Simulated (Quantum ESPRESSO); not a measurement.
# AlN (F-43m): functionals and potentials for phonons, part 2 of 5

How much do the vibrations of AlN (F-43m) move from one level of theory to another?

Quantum ESPRESSO 7.5; DFT LDA, scalar-relativistic, plane waves, PseudoDojo norm-conserving pseudopotentials.

So far. Step 2 (A first look): A gap of 3.3 eV opens on this mesh, so the crystal is taken as an insulator; the start stands at -4.8 GPa. Step 4 (Self-consistent run for the response): The cell stands at 0.012 GPa, close enough for phonons.

### Step 5. Linear response at Γ

At q = 0 one unit cell holds all displacements; symmetry groups them into irreducible representations that are solved one by one. The response to a field gives ε∞ and the Born charges, which polar modes need.

Input file ph.in:

```
phonons
&INPUTPH
  prefix = 'x'
  outdir = './tmp'
  fildyn = 'g.dyn'
  tr2_ph = 1.0d-18
  epsil  = .true.
/
0.000000000000 0.000000000000 0.000000000000
```

Run with:

```
OMP_NUM_THREADS=1 mpirun -n 4 ph.x -nk 4 -in ph.in > ph.out
```

Log:

```text
[banners, grids, parts of the stress and lines that vanish by symmetry left out]
[banner, memory and clock lines left out]
Program PHONON v.7.5

     ./tmp/x.save/

     IMPORTANT: XC functional enforced from input :
     Exchange-correlation= PW
                           (   1   4   0   0   0   0   0)
     Any further DFT definition will be discarded
     Please, verify this is what you really want

     G-vector sticks info

     Reading collected, re-writing distributed wavefunctions in ./tmp/

     Number and degeneracy of irreps per q-point
       N         xq(1)         xq(2)         xq(3)   N irreps
       1   0.000000000   0.000000000   0.000000000       2
        3   3

     Calculation of q =    0.0000000   0.0000000   0.0000000

     phonons

     bravais-lattice index     =            2
     lattice parameter (alat)  =       8.1882  a.u.
     unit-cell volume          =     137.2472 (a.u.)^3
     number of atoms/cell      =            2
     number of atomic types    =            2
     kinetic-energy cut-off    =      84.0000  Ry
     charge density cut-off    =     336.0000  Ry
     convergence threshold     =      1.0E-18
     beta                      =       0.7000
     number of iterations used =            4
     Exchange-correlation= PW
                           (   1   4   0   0   0   0   0)

     celldm(1)=    8.18819  celldm(2)=    0.00000  celldm(3)=    0.00000
     celldm(4)=    0.00000  celldm(5)=    0.00000  celldm(6)=    0.00000

     crystal axes: (cart. coord. in units of alat)
               a(1) = ( -0.5000  0.0000  0.5000 )
               a(2) = (  0.0000  0.5000  0.5000 )
               a(3) = ( -0.5000  0.5000  0.0000 )

     reciprocal axes: (cart. coord. in units 2 pi/alat)
               b(1) = ( -1.0000 -1.0000  1.0000 )
               b(2) = (  1.0000  1.0000  1.0000 )
               b(3) = ( -1.0000  1.0000 -1.0000 )

     Atoms inside the unit cell:

     Cartesian axes

     site n.  atom      mass           positions (alat units)
        1  Al     26.9815   tau(    1) = (    0.00000    0.00000    0.00000  )
        2  N      14.0070   tau(    2) = (   -0.75000    0.75000    0.75000  )

     Computing dynamical matrix for
                    q = (   0.0000000   0.0000000   0.0000000 )

     25 Sym.Ops. (with q -> -q+G )

     G cutoff =  570.6307  (  14211 G-vectors)     FFT grid: ( 36, 36, 36)
     number of k points=    29
                       cart. coord. in units 2pi/alat
        k(    1) = (   0.0000000   0.0000000   0.0000000), wk =   0.0039062
        k(    2) = (  -0.1250000   0.1250000  -0.1250000), wk =   0.0312500
        k(    3) = (  -0.2500000   0.2500000  -0.2500000), wk =   0.0312500
        [... further k-points left out ...]

     PseudoPot. # 1 for Al read from file:
     ./pseudo/Al.upf
     Pseudo is Norm-conserving + core correction, Zval =  3.0
     Using radial grid of 1854 points,  6 beta functions with:
                l(1) =   0
                l(2) =   0
                l(3) =   1
                l(4) =   1
                l(5) =   2
                l(6) =   2

     PseudoPot. # 2 for N  read from file:
     ./pseudo/N.upf
     Pseudo is Norm-conserving + core correction, Zval =  5.0
     Using radial grid of 1058 points,  4 beta functions with:
                l(1) =   0
                l(2) =   0
                l(3) =   1
                l(4) =   1

     Mode symmetry, T_d (-43m)  point group:

     Electric field:
     Dielectric constant
     Born effective charges as d Force / d E

     Atomic displacements:
     There are    2 irreducible representations

     Representation     1      3 modes -  To be done

     Representation     2      3 modes -  To be done

     Alpha used in Ewald sum =   2.8000

     Electric Fields Calculation

      iter #   1   av.it.:   6.7
      thresh= 1.000E-02 alpha_mix =  0.700 |ddv_scf|^2 =  2.534E-08

      iter #   2   av.it.:  11.9
      thresh= 1.592E-05 alpha_mix =  0.700 |ddv_scf|^2 =  2.125E-10

      iter #   3   av.it.:  12.4
      thresh= 1.458E-06 alpha_mix =  0.700 |ddv_scf|^2 =  1.589E-11

      iter #   4   av.it.:  12.3
      thresh= 3.987E-07 alpha_mix =  0.700 |ddv_scf|^2 =  1.491E-13

      iter #   5   av.it.:  11.4
      thresh= 3.861E-08 alpha_mix =  0.700 |ddv_scf|^2 =  2.552E-16

      iter #   6   av.it.:  12.2
      thresh= 1.598E-09 alpha_mix =  0.700 |ddv_scf|^2 =  1.873E-18

      iter #   7   av.it.:  12.4
      thresh= 1.369E-10 alpha_mix =  0.700 |ddv_scf|^2 =  2.012E-20

     End of electric fields calculation

          Dielectric constant in cartesian axis

          (       4.500014793       0.000000000       0.000000000 )
          (       0.000000000       4.500014793       0.000000000 )
          (       0.000000000       0.000000000       4.500014793 )

          Effective charges (d Force / dE) in cartesian axis without acoustic sum rule applied (asr)

           atom    1  Al    Mean Z*:        2.52838
      Ex  (        2.52838       -0.00000       -0.00000 )
      Ey  (       -0.00000        2.52838        0.00000 )
      Ez  (       -0.00000        0.00000        2.52838 )
           atom    2  N     Mean Z*:       -2.53146
      Ex  (       -2.53146       -0.00000        0.00000 )
      Ey  (       -0.00000       -2.53146       -0.00000 )
      Ez  (       -0.00000       -0.00000       -2.53146 )

          Effective charges Sum: Mean:       -0.00308
             -0.00308       -0.00000       -0.00000
             -0.00000       -0.00308       -0.00000
              0.00000       -0.00000       -0.00308

          Effective charges (d Force / dE) in cartesian axis with asr applied:
           atom    1  Al    Mean Z*:        2.52992
      E*x (        2.52992        0.00000       -0.00000 )
      E*y (        0.00000        2.52992        0.00000 )
      E*z (        0.00000        0.00000        2.52992 )
           atom    2  N     Mean Z*:       -2.52992
      E*x (       -2.52992       -0.00000        0.00000 )
      E*y (       -0.00000       -2.52992       -0.00000 )
      E*z (       -0.00000       -0.00000       -2.52992 )

     Representation #   1 modes #   1   2   3

     Self-consistent Calculation

      iter #   1   av.it.:   7.9
      thresh= 1.000E-02 alpha_mix =  0.700 |ddv_scf|^2 =  5.681E-07

      iter #   2   av.it.:  12.4
      thresh= 7.537E-05 alpha_mix =  0.700 |ddv_scf|^2 =  5.323E-09

      iter #   3   av.it.:  12.4
      thresh= 7.296E-06 alpha_mix =  0.700 |ddv_scf|^2 =  8.195E-11

      iter #   4   av.it.:  12.5
      thresh= 9.052E-07 alpha_mix =  0.700 |ddv_scf|^2 =  7.445E-13

      iter #   5   av.it.:  12.2
      thresh= 8.628E-08 alpha_mix =  0.700 |ddv_scf|^2 =  1.887E-15

      iter #   6   av.it.:  12.2
      thresh= 4.344E-09 alpha_mix =  0.700 |ddv_scf|^2 =  1.889E-17

      iter #   7   av.it.:  12.2
      thresh= 4.346E-10 alpha_mix =  0.700 |ddv_scf|^2 =  2.101E-19

     End of self-consistent calculation

     Convergence has been achieved

     Representation #   2 modes #   4   5   6

     Self-consistent Calculation

      iter #   1   av.it.:   5.8
      thresh= 1.000E-02 alpha_mix =  0.700 |ddv_scf|^2 =  3.421E-09

      iter #   2   av.it.:  12.6
      thresh= 5.849E-06 alpha_mix =  0.700 |ddv_scf|^2 =  2.192E-10

      iter #   3   av.it.:  12.2
      thresh= 1.481E-06 alpha_mix =  0.700 |ddv_scf|^2 =  3.758E-12

      iter #   4   av.it.:  12.4
      thresh= 1.939E-07 alpha_mix =  0.700 |ddv_scf|^2 =  3.212E-14

      iter #   5   av.it.:  12.8
      thresh= 1.792E-08 alpha_mix =  0.700 |ddv_scf|^2 =  1.602E-16

      iter #   6   av.it.:  12.8
      thresh= 1.266E-09 alpha_mix =  0.700 |ddv_scf|^2 =  6.221E-18

      iter #   7   av.it.:  12.6
      thresh= 2.494E-10 alpha_mix =  0.700 |ddv_scf|^2 =  1.825E-20

     End of self-consistent calculation

     Convergence has been achieved

     Number of q in the star =    1
     List of q in the star:
          1   0.000000000   0.000000000   0.000000000

          Dielectric constant in cartesian axis

          (       4.500014793       0.000000000       0.000000000 )
          (       0.000000000       4.500014793       0.000000000 )
          (       0.000000000       0.000000000       4.500014793 )

          Effective charges (d Force / dE) in cartesian axis without acoustic sum rule applied (asr)

           atom    1  Al    Mean Z*:        2.52838
      Ex  (        2.52838       -0.00000       -0.00000 )
      Ey  (       -0.00000        2.52838        0.00000 )
      Ez  (       -0.00000        0.00000        2.52838 )
           atom    2  N     Mean Z*:       -2.53146
      Ex  (       -2.53146       -0.00000        0.00000 )
      Ey  (       -0.00000       -2.53146       -0.00000 )
      Ez  (       -0.00000       -0.00000       -2.53146 )

          Effective charges Sum: Mean:       -0.00308
             -0.00308       -0.00000       -0.00000
             -0.00000       -0.00308       -0.00000
              0.00000       -0.00000       -0.00308

          Effective charges (d Force / dE) in cartesian axis with asr applied:
           atom    1  Al    Mean Z*:        2.52992
      E*x (        2.52992        0.00000       -0.00000 )
      E*y (        0.00000        2.52992        0.00000 )
      E*z (        0.00000        0.00000        2.52992 )
           atom    2  N     Mean Z*:       -2.52992
      E*x (       -2.52992       -0.00000        0.00000 )
      E*y (       -0.00000       -2.52992       -0.00000 )
      E*z (       -0.00000       -0.00000       -2.52992 )

     Diagonalizing the dynamical matrix

     q = (    0.000000000   0.000000000   0.000000000 )

 **************************************************************************
     freq (    1) =      -0.057336 [THz] =      -1.912513 [cm-1]
     freq (    2) =      -0.057336 [THz] =      -1.912513 [cm-1]
     freq (    3) =      -0.057336 [THz] =      -1.912513 [cm-1]
     freq (    4) =      20.070944 [THz] =     669.494624 [cm-1]
     freq (    5) =      20.070944 [THz] =     669.494624 [cm-1]
     freq (    6) =      20.070944 [THz] =     669.494624 [cm-1]
 **************************************************************************

     Mode symmetry, T_d (-43m)  point group:

     freq (   1-   3) =         -1.9  [cm-1]   --> T_2  G_15 P_4   I+R
     freq (   4-   6) =        669.5  [cm-1]   --> T_2  G_15 P_4   I+R
```

It took 29 s on 4 MPI ranks of Arm Neoverse V1, shared host; 1.9 min of CPU time.

This step gave:

```
miss of the charge sum rule                                       : 0.003080 e
largest acoustic frequency at the zone centre before the sum rule : -1.91 cm⁻¹
highest optical zone-centre mode (no LO-TO term)                  : 669.5 cm⁻¹
lowest optical zone-centre mode                                   : 669.5 cm⁻¹
mean high-frequency dielectric constant                           : 4.5
largest Born charge in size (third of the trace)                  : 2.531 e
```

Born charge (rows field, columns displacement), before the sum rule (e), principal values of the symmetric part by kind of site:

```
atom  atoms with these values    low  middle   high   mean
 Al1                        1   2.53    2.53   2.53   2.53
  N2                        1  -2.53   -2.53  -2.53  -2.53
```

In full for Al1:

```
2.53 0.00 0.00
0.00 2.53 0.00
0.00 0.00 2.53
```

High-frequency dielectric tensor:

```
4.50 0.00 0.00
0.00 4.50 0.00
0.00 0.00 4.50
```

The acoustic modes at Γ come out as far as 1.9 cm⁻¹ from zero, where they should vanish, a small numerical error; the Born charges miss their sum rule by 0.0031 e, which is good.

### Step 6. Zone-centre analysis

A rigid shift of the crystal must cost nothing, but grids and finite bases break this; the acoustic sum rule is imposed before the matrix is diagonalised again. With Born charges the intensities follow, and the static dielectric tensor.

Input file dynmat.in:

```
&INPUT
  fildyn = 'g.dyn'
  asr    = 'simple'
  fileig = 'dynmat.eig'
  lperm  = .true.
/
```

Run with:

```
dynmat.x -in dynmat.in > dynmat.out
```

Log:

```text
[banner, memory and clock lines left out]
Program DYNMAT v.7.5

     Reading Dynamical Matrix from file g.dyn
     ...Force constants read
     ...epsilon and Z* read
     A direction for q was not specified:TO-LO splitting will be absent

     Polarizability (A^3 units)
     multiply by 0.461537 for Clausius-Mossotti correction
         5.664569    0.000000    0.000000
         0.000000    5.664569    0.000000
         0.000000    0.000000    5.664569

     IR activities are in (D/A)^2/amu units

# mode   [cm-1]    [THz]      IR
    1     -0.00   -0.0000    0.0000
    2      0.00    0.0000    0.0000
    3      0.00    0.0000    0.0000
    4    669.50   20.0711   16.0152
    5    669.50   20.0711   16.0152
    6    669.50   20.0711   16.0152

Electronic dielectric permittivity tensor (relative, adimensional)
         4.500015    0.000000    0.000000
         0.000000    4.500015    0.000000
         0.000000    0.000000    4.500015

 ... with zone-center polar mode contributions
         8.246959    0.000000    0.000000
         0.000000    8.246959    0.000000
         0.000000    0.000000    8.246959
```

Run time: 0.46 s. Hardware: 1 thread.

Numbers from this step:

```
mean static dielectric constant : 8.247
```

Unit eigenvectors of the mass-weighted matrix after the sum rule; no LO-TO term. The modes at Γ (shares of kinetic energy by element, %):

```
mode  frequency (cm⁻¹)  symmetry  Al %  N %
   1               0.0  acoustic    66   34
   2               0.0  acoustic    66   34
   3               0.0  acoustic    66   34
   4             669.5        T2    34   66
   5             669.5        T2    34   66
   6             669.5        T2    34   66
```

Displacements in mode 6 (669.5 cm⁻¹), the largest set to 1:
```
Al1 -0.52 -0.16  0.00
N2   1.00  0.31  0.00
```

Degenerate modes summed, no LO-TO term. Infrared lines, with heights relative to the strongest:

```
position (cm⁻¹)  lines merged  label  IR intensity, relative
            670             3     T2                     100
```

Static dielectric tensor (ions relaxed, fixed cell):

```
8.25 0.00 0.00
0.00 8.25 0.00
0.00 0.00 8.25
```

The rule moves no optical mode by more than 0.1 cm⁻¹.

### Step 7. Modes along a direction of q (1 0 0)

A longitudinal polar mode sets up a macroscopic field that stiffens it; the term hangs on the direction from which q goes to zero.

Input file dynmat.in:

```
&INPUT
  fildyn = 'g.dyn'
  asr    = 'simple'
  fileig = 'dynmat.eig'
  q(1)   = 1.0
  q(2)   = 0.0
  q(3)   = 0.0
/
```

Run with:

```
dynmat.x -in dynmat.in > dynmat.out
```

Log:

```text
[banner, memory and clock lines left out]
Program DYNMAT v.7.5

     Reading Dynamical Matrix from file g.dyn
     ...Force constants read
     ...epsilon and Z* read

     Polarizability (A^3 units)
     multiply by 0.461537 for Clausius-Mossotti correction
         5.664569    0.000000    0.000000
         0.000000    5.664569    0.000000
         0.000000    0.000000    5.664569

     IR activities are in (D/A)^2/amu units

# mode   [cm-1]    [THz]      IR
    1     -0.00   -0.0000    0.0000
    2      0.00    0.0000    0.0000
    3      0.00    0.0000    0.0000
    4    669.50   20.0711   16.0152
    5    669.50   20.0711   16.0152
    6    906.34   27.1713   16.0152
```

The job ended after 0.44 s (1 thread).

This step gave:

| Property | Result |
| --- | --- |
| highest mode moved by the LO-TO term | 906.3 cm⁻¹ |

Zone-centre frequencies as printed; negative means imaginary. Modes:

```
mode  frequency (cm⁻¹)
   1                 0
   2                 0
   3                 0
   4             669.5
   5             669.5
   6             906.3
```

The field moves one mode, from 670 to 906 cm⁻¹; the others stay.

### Step 8. Relaxation, PBE, PseudoDojo NC

Each level has its own equilibrium cell, and frequencies belong to that cell.

The potential files change with the level, under the same file names as before.

This step: DFT PBE, scalar-relativistic, plane waves, PseudoDojo norm-conserving pseudopotentials (Quantum ESPRESSO 7.5).

Input file relax.in:

```
&CONTROL
  calculation   = 'vc-relax'
  prefix        = 'x'
  outdir        = './tmp'
  pseudo_dir    = './pseudo'
  tprnfor       = .true.
  tstress       = .true.
  forc_conv_thr = 2.0d-05
  etot_conv_thr = 1.0d-07
  nstep         = 40
/
&SYSTEM
  ibrav       = 2
  celldm(1)   = 8.18818816
  nat         = 2
  ntyp        = 2
  ecutwfc     = 101
  occupations = 'fixed'
  nbnd        = 6
/
&ELECTRONS
  conv_thr         = 1.0d-11
  mixing_beta      = 0.7
  electron_maxstep = 100
/
&IONS
/
&CELL
  press_conv_thr = 0.2
/
ATOMIC_SPECIES
 Al     26.9815  Al.upf
 N      14.0070  N.upf
ATOMIC_POSITIONS crystal
 Al     0.000000000   0.000000000   0.000000000
 N      0.750000000   0.750000000   0.750000000
K_POINTS automatic
 8 8 8 0 0 0
```

Run with:

```
OMP_NUM_THREADS=1 mpirun -n 4 pw.x -nk 4 -in relax.in > relax.out
```

Log:

```text
[banners, grids, parts of the stress and lines that vanish by symmetry left out]
[banner, memory and clock lines left out]
Program PWSCF v.7.5

[...]
kinetic-energy cutoff     =     101.0000  Ry
     charge density cutoff     =     404.0000  Ry
     scf convergence threshold =      1.0E-11
[...]
energy convergence thresh.=      1.0E-07
     force convergence thresh. =      2.0E-05
     press convergence thresh. =      2.0E-01
     Exchange-correlation= PBE
                           (   1   4   3   4   0   0   0)
[...]
24 Sym. Ops. (no inversion) found
[...]
number of k points=    29
[...]
End of self-consistent calculation
[...]
highest occupied, lowest unoccupied level (ev):     7.2101   10.5469
!    total energy              =     -25.58365461 Ry
[...]
convergence has been achieved in  17 iterations
[...]
scf convergence threshold =      1.0E-13
[...]
press convergence thresh. =      2.0E-01
     Exchange-correlation= PBE
                           (   1   4   3   4   0   0   0)
[...]
24 Sym. Ops. (no inversion) found
[...]
number of k points=    29
[...]
c_bands:  1 eigenvalues not converged
     c_bands:  1 eigenvalues not converged
     c_bands:  1 eigenvalues not converged
[...]
End of self-consistent calculation
[...]
highest occupied, lowest unoccupied level (ev):     6.7288   10.0411
!    total energy              =     -25.58574524 Ry
[...]
convergence has been achieved in  18 iterations
[...]
atom    1 type  1   force =     0.00000000   -0.00000000    0.00000000
     atom    2 type  2   force =    -0.00000000    0.00000000   -0.00000000
     Total force =     0.000000     Total SCF correction =     0.000000
[...]
total   stress  (Ry/bohr**3)                   (kbar)     P=       -0.04
[...]
XML data file, charge density, pseudopotentials, collected wavefunctions
```

Elapsed: 17 s, on 4 MPI ranks.

The steps of the relaxation:

```
step  energy less that of the first step (eV)  largest force (eV/Å)  pressure (GPa)  volume (Å³)
   1                                   0.0000                0.0000            9.78        20.34
   2                                  -0.0282                0.0000           -0.61        21.37
   3                                  -0.0283                0.0000           -0.04        21.31
   4                                  -0.0283                0.0000            0.00        21.30
   5                                  -0.0284                0.0000            0.00        21.30
```

```
conventional cell, symmetrised  before  after  change
                         a (Å)   4.333  4.400  +1.6 %
                         b (Å)   4.333  4.400  +1.6 %
                         c (Å)   4.333  4.400  +1.6 %
              volume (Å³/atom)   10.17  10.65  +4.7 %
```

The relaxed structure:

```xyz
2
Lattice="-2.2002 0.0000 2.2002 0.0000 2.2002 2.2002 -2.2002 2.2002 0.0000" Properties=species:S:1:pos:R:3 pbc="T T T"
Al    0.0000    0.0000    0.0000
N    -3.3003    3.3003    3.3003
```

Numbers from this step:

- volume per atom: 10.65 Å³
- pressure: -0.004 GPa
- gap on the k-mesh: 3.312 eV

The volume changes by +4.7 % from the cell with which this run began.

(Continued in part 3 of 5.)

[Host names and launcher messages were left out of these logs when they were recorded.]

[Logs are printed without paths, hosts, clocks, repeated set-up lines and the standing remarks that a program may print on its own settings, such as how far it seeks lower states.]

[Hosts, paths, dates, database ids (printed as entryN), source tags and the programs' standing remarks are cut or masked in the printed files.]
